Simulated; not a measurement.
# Cubic perovskite-type KMgH3, displaced supercell (135 atoms) under strain: runs compared

Aim: relax cubic perovskite-type KMgH3, displaced supercell (135 atoms), then change its volume and shape to read moduli from the stress.

Computed with an electronic-structure code: Kohn-Sham DFT, RPBE, PAW (set soft_2), plane waves.

### Step 1. The cell as built

The cell holds 135 atoms: 27 K, 27 Mg and 81 H. Its edges and angles: a = 12.075 Å, b = 12.075 Å, c = 12.437 Å, α = 90.0°, β = 90.0°, γ = 90.0°. It derives from KMgH3 (cubic perovskite-type), repeated 3×3×3. Cubic perovskite-type KMgH3 (cell 4.025, 4.025, 4.025, 90, 90, 90), 3 x 3 x 3 conventional cells, uniaxial (z) strain +3 %; every coordinate displaced by a Gaussian of 0.02 Å.

Limits known from the start: Only the Γ point is sampled.

### Step 2. The reference run

The reference is a single point at the end of the relaxation.

Every strained cell starts from the geometry of this run, and its atoms are relaxed with the cell held.

Its input, with most atom lines left out:

```yaml
crystal:
  lattice:
    - [12.27586, -9.0e-05, -0.00014]
    - [-9.0e-05, 12.27499, 3.0e-05]
    - [-0.00014, 3.0e-05, 12.28168]
  atoms:
    - { symbol: K, position: [3.0e-05, 0.00036, 2.0e-05] }
    - { symbol: Mg, position: [0.16682, 0.16707, 0.16669] }
    - { symbol: H, position: [0.16694, 0.16684, 0.99998] }
    - { symbol: H, position: [0.00014, 0.16696, 0.16683] }
    - { symbol: H, position: [0.16669, 0.00045, 0.16679] }
    - { symbol: K, position: [6.0e-05, 0.00033, 0.33304] }
    - { symbol: Mg, position: [0.16681, 0.167, 0.49989] }
    [... atom lines 8 to 135 left out ...]
kpoints:
  mp_grid: { grid: [1, 1, 1] }
hamiltonian:
  xc: rpbe
scf:
  occupations: { method: fixed }
output:
  forces: true
  stress: true
  populations: true
  dos:
    method: { smearing: { sigma: 0.15 } }
    de: 0.1
    projected: { site_lists: { H: [H], K: [K], Mg: [Mg] } }
  eigenvalues: true
  write_density: true
  write_potential: true
  volumetric_format: npy
  elf: true
```

```
free energy per atom   : -703.5504 eV/atom
r.m.s. force component : 0.00356 eV/Å
pressure               : 0.02251 GPa
```

Filled and empty levels are parted by 3.74 eV at Γ alone; the mesh holds the band edges only if they fold onto it, so the gap at this level can be narrower or closed, while semilocal functionals tend to narrow gaps against experiment.

### Step 3. The runs

Each row is one run, on 4 threads of AMD EPYC 9R45, shared host. The free energy is the program's total, comparable only between runs with the same functional, potentials and atoms.

```csv
run,atoms,outcome,"ionic steps, all passes",free energy (eV),time,host memory (GiB)
Single point at the start,135,converged,-,-94978.818,5.5 s,2.2
Cell and atoms relaxed,135,converged,4,-94979.308,20 s,2.3
Single point at the relaxed geometry,135,converged,-,-94979.308,11 s,2.5
Volume -3 %,135,converged,2,-94979.129,16 s,2.5
Volume +3 %,135,converged,2,-94979.165,15 s,2.6
Volume -6 %,135,converged,2,-94978.579,14 s,2.3
Volume +6 %,135,converged,2,-94978.733,16 s,2.6
Volume -10 %,135,converged,2,-94977.168,14 s,2.2
Stretched by 1 % along x,135,converged,2,-94979.279,15 s,2.6
Compressed by 1 % along x,135,converged,2,-94979.271,15 s,2.5
Sheared by 2 % in xy,135,converged,2,-94979.225,15 s,2.5
```

In some runs the program notes that the SCF threshold is loose for the stress.

### Step 4. Pressure against volume

Atoms are relaxed at each volume, in the scaled cell.

```csv
volume change (%),volume (Å³/atom),energy change (meV/atom),pressure (GPa),largest move on relaxing (Å),bonds,gap (eV)
-10,12.338,15.86,3.99,0.00,486,4.09
-6,12.886,5.41,2.18,0.00,486,3.94
-3,13.297,1.32,1.02,0.00,486,3.84
+0,13.709,0.00,0.02,-,486,3.74
+3,14.120,1.06,-0.85,0.00,486,3.64
+6,14.531,4.26,-1.61,0.00,486,3.55
```

### Step 5. Uniaxial strain and shear

Stress (GPa, compression positive) less that of the relaxed cell, atoms relaxed:

```
                   strain      xx      yy      zz      xy  energy change (meV/atom)
 stretched by 1 % along x  -0.558  -0.173  -0.173   0.000                      0.22
compressed by 1 % along x   0.606   0.181   0.181   0.000                      0.28
     sheared by 2 % in xy   0.009   0.009   0.003  -0.711                      0.62
```

### Step 6. Findings

The bulk modulus, from the slope of pressure against ln V over the three points nearest the relaxed volume, is 31.3 GPa; a quadratic over all points gives a pressure derivative of about 3.8. The gap goes from 4.09 eV at the smallest volume to 3.55 eV at the largest, -3.3 eV per unit of ln V by a straight line, on the run's k-points. In the Cartesian axes of the cell, finite differences give C11 = 58.2, C12 = 17.7, C13 = 17.7 and C66 = 35.5 GPa (the shear of 2 % is the engineering strain, εxy = 0.01). The mean of C11, C12 and C13, which equals the bulk modulus in a cubic or isotropic solid, is 31.2 GPa: it agrees with the bulk modulus within 10 %.

**Limits.** Strains are finite and relaxations stop at the force tolerance of the input, which can leave moduli too stiff; they are those of a static cell at zero temperature. Volumes are changed with the cell's shape held, so in an anisotropic solid the modulus lies over the one under free hydrostatic load. The program notes that the SCF threshold of the relaxations is loose for the stress.

The DFT runs together took 2.6 min of wall time.

[Logs are printed without paths, hosts, clocks, repeated set-up lines and the standing remarks that a program may print on its own settings, such as how far it seeks lower states.]

[Hosts, paths, dates, database ids (printed as entryN), source tags and the programs' standing remarks are cut or masked in the printed files.]
